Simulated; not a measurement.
# TiS2 (P-3m1): from the cell to its phonons

Aim: the vibrations of TiS2 (P-3m1), their spectra, and whether the structure is stable.

Main program and level: unnamed code; DFT PBEsol, scalar-relativistic, plane waves, PAW.

This is a report of a sequence of runs, with most program output left out.

The database entry behind the starting cell is an old determination (1949), so it need not match the best structure at ambient conditions.

## 1. Set-up

Symmetry: P-3m1, No. 164, trigonal system. The conventional cell has a = 3.412 Å, b = 3.412 Å, c = 5.695 Å, α = 90.00°, β = 90.00°, γ = 120.00°. Nearest to Ti lie 6 S at 2.43 Å. Nearest to S lie 3 Ti at 2.43 Å. Farther neighbours and most contacts between anions are not listed.

## 2. Relaxation

Harmonic phonons are second derivatives at a point where the forces vanish, and they are wanted at zero stress, so atoms and cell are relaxed first.

input.yaml reads:

```yaml
crystal:
  lattice:
    - [3.412, 0.0, 0.0]
    - [-1.706, 2.9548786777, 0.0]
    - [0.0, 0.0, 5.695]
  atoms:
    - { symbol: Ti, position: [0.0, 0.0, 0.0] }
    - { symbol: S, position: [0.3333333333, 0.6666666667, 0.25] }
    - { symbol: S, position: [0.6666666667, 0.3333333333, 0.75] }
kpoints:
  mp_grid: { grid: [15, 15, 8] }
hamiltonian:
  xc: pbesol
scf:
  occupations: { method: gaussian, width: 0.1 }
output:
  forces: true
  stress: true
  eigenvalues: true
relax:
  adjacent_minimum: "off"
  f_tol: 0.005
  max_steps: 80
  cell: { stress_tol: 0.05 }
```

On the command line:

```
$ dft run input.yaml --threads 4 --pin off --max-ram 7168MiB --backend cpu --events-out ev --progress --plain --runs-dir out
```

Elapsed: 10 s, on 4 threads of Arm Neoverse V2, shared host; peak memory 0.48 GiB.

Relaxation path:

```
step  energy less that of the first step (eV)  largest force component (eV/Å)  pressure (GPa)  volume (Å³)
   1                                   0.0000                          0.2873           -3.54        57.42
   2                                  -0.0240                          0.1236           -0.12        54.48
   3                                  -0.0265                          0.0176            0.03        55.03
   4                                  -0.0266                          0.0004           -0.02        54.89
  5*                                  -0.0264                          0.0004           -0.02        54.89
```

Relaxation steps marked * repeat the geometry before them on a plane-wave basis chosen anew for their cell, so energy and pressure can jump there.

The run keeps the 12 symmetry operations that it works with, so distortions that break them were not tested.

```
conventional cell, symmetrised  before  after  change
                         a (Å)   3.412  3.351  -1.8 %
                         b (Å)   3.412  3.351  -1.8 %
                         c (Å)   5.695  5.643  -0.9 %
              volume (Å³/atom)   19.14  18.30  -4.4 %
```

The atoms that moved most (Å, as changes of fractional coordinates times the final cell):

```
atom     dx     dy      dz  length
  S3  0.000  0.000  -0.014   0.014
  S2  0.000  0.000   0.014   0.014
```

Final coordinates:

```cif
data_structure
_symmetry_space_group_name_H-M 'P 1'
_symmetry_Int_Tables_number 1
_cell_length_a 3.3515
_cell_length_b 3.3515
_cell_length_c 5.6430
_cell_angle_alpha 90.000
_cell_angle_beta 90.000
_cell_angle_gamma 120.000
_cell_volume 54.89
loop_
_atom_site_label
_atom_site_type_symbol
_atom_site_fract_x
_atom_site_fract_y
_atom_site_fract_z
_atom_site_occupancy
Ti1 Ti 0.00000 0.00000 0.00000 1
S2 S 0.33333 0.66667 0.25242 1
S3 S 0.66667 0.33333 0.74758 1
```

Numbers from this step:

| Quantity | Value |
| --- | --- |
| pressure | -0.01796 GPa |
| volume per atom | 18.30 Å³ |
| gap on the k-mesh | 0 eV |

In this step the volume went from 19.14 to 18.30 Å³/atom.

## 3. Relaxing to small forces for the phonons

Phonons need a cell at rest on their own settings, so the relaxation is repeated with tight tolerances on forces and stress on the k mesh and occupations of the first response run.

input.yaml, the sections that differ from step 2:

```yaml
crystal:
  lattice:
    - [3.3514523421, 0.0, 0.0]
    - [-1.675726171, 2.9024428678, 0.0]
    - [0.0, 0.0, 5.6430120739]
  atoms:
    - { symbol: Ti, position: [0.0, 0.0, 0.0] }
    - { symbol: S, position: [0.3333333333, 0.6666666667, 0.252422411] }
    - { symbol: S, position: [0.6666666667, 0.3333333333, 0.747577589] }
scf:
  occupations: { method: methfessel_paxton, width: 0.15 }
relax:
  adjacent_minimum: "off"
  f_tol: 0.001
  max_steps: 60
  cell: { stress_tol: 0.01 }
# kpoints, hamiltonian, output: as in step 2
```

The job ended after 7.6 s (4 threads; peak memory 0.47 GiB; 27 s of CPU time).

Relaxation path:

```
step  energy less that of the first step (eV)  largest force component (eV/Å)  pressure (GPa)  volume (Å³)
   1                                   0.0000                          0.0028           -0.01        54.89
   2                                   0.0000                          0.0013           -0.01        54.88
   3                                   0.0000                          0.0000            0.00        54.85
  4*                                   0.0000                          0.0000            0.00        54.85
```

Relaxation steps marked * repeat the geometry before them on a plane-wave basis chosen anew for their cell, so energy and pressure can jump there.

Forces are held to the 12 operations that the run works with; a distortion that breaks them can't arise in this run.

```
conventional cell, symmetrised  before  after  change
                         a (Å)   3.351  3.352  +0.0 %
                         b (Å)   3.351  3.352  +0.0 %
                         c (Å)   5.643  5.637  -0.1 %
              volume (Å³/atom)   18.30  18.28  -0.1 %
```

The relaxed structure:

```xyz
3
Lattice="3.3519 0.0000 0.0000 -1.6759 2.9028 0.0000 0.0000 0.0000 5.6369" Properties=species:S:1:pos:R:3 pbc="T T T"
Ti    0.0000    0.0000    0.0000
S     0.0000    1.9352    1.4239
S     1.6759    0.9676    4.2129
```

This step gave:

- pressure: -1.86e-4 GPa
- volume per atom: 18.28 Å³

The largest force component left is 0.017 meV/Å and the pressure is 0.000 GPa, within the tolerances set. The cell now holds 18.28 Å³/atom.

## 4. Zone-centre response

The zone centre is the only wavevector solved here; it holds the modes that light can see, as far as symmetry allows. No field response is asked, since the mesh shows no gap.

input.yaml, the sections that differ from step 3:

```yaml
crystal:
  lattice:
    - [3.3518576868, 0.0, 0.0]
    - [-1.6759288434, 2.9027939067, 0.0]
    - [0.0, 0.0, 5.6368533312]
  atoms:
    - { symbol: Ti, position: [0.0, 0.0, 0.0] }
    - { symbol: S, position: [0.3333333333, 0.6666666667, 0.252611945] }
    - { symbol: S, position: [0.6666666667, 0.3333333333, 0.747388055] }
output:
  eigenvalues: true
phonons:
  method: dfpt
# kpoints, hamiltonian, scf: as in step 3
# relax: removed
```

Run time: 38 s. Hardware: 4 threads; peak memory 1.5 GiB.

This step gave:

* sum-rule residual before enforcement: 9.23e-6 eV/Å²
* point group: -3m
* highest optical mode at the zone centre (no LO-TO term): 374.7 cm⁻¹
* lowest optical zone-centre mode: 178.0 cm⁻¹

Patterns of degenerate modes are one choice out of their space. Modes at Γ, with each element's share of the kinetic energy:

```
mode  frequency (cm⁻¹)  symmetry  Ti %  S %
   1               0.0  acoustic    43   57
   2               0.0  acoustic    43   57
   3               0.0  acoustic    43   57
   4             178.0        Eu    57   43
   5             178.0        Eu    57   43
   6             242.3        Eg     0  100
   7             242.3        Eg     0  100
   8             332.6       A1g     0  100
   9             374.7       A2u    57   43
```

Displacements in mode 5 (178.0 cm⁻¹), the largest set to 1:
```
Ti1  0.27  1.00  0.00
S2  -0.20 -0.75  0.00
S3  -0.20 -0.75  0.00
```

Displacements in mode 9 (374.7 cm⁻¹), the largest set to 1:
```
Ti1  0.00  0.00  1.00
S2   0.00  0.00 -0.75
S3   0.00  0.00 -0.75
```

Before it was imposed, the acoustic sum rule was missed by 9.2e-6 eV/Å². Small misses are needed for a sound result but don't prove that mesh and cutoff are converged. The lowest optical mode is real, 178 cm⁻¹.

## 5. Outcome

```yaml
space_group_after_relaxation_within_0p01_a: P-3m1
volume_per_atom: 18.3 Å³
electronic_character: no gap on this mesh
highest_optical_mode_at_the_zone_centre_no_lo_to_term: 375 cm⁻¹
lowest_optical_zone_centre_mode: 178 cm⁻¹
imaginary_modes_at_gamma_the_only_wavevector_solved: none
```

**Reading.** The structure is stable against zone-centre distortions, since no mode there is imaginary; other wavevectors were not solved, so zone-boundary instabilities are untested. The optical modes at Γ span 178 to 375 cm⁻¹. No dispersion was computed. With no gap, or one that is small against the smearing, the frequencies hang on the k mesh and the smearing, most of all near Kohn anomalies. A semilocal functional can close a gap that the real compound would have, so the metallic treatment may be an artefact of the level. These are harmonic frequencies at zero temperature: anharmonic shifts, linewidths and thermal expansion are left out.

[Logs are printed without paths, hosts, clocks, repeated set-up lines and the standing remarks that a program may print on its own settings, such as how far it seeks lower states.]

[Hosts, paths, dates, database ids (printed as entryN), source tags and the programs' standing remarks are cut or masked in the printed files.]
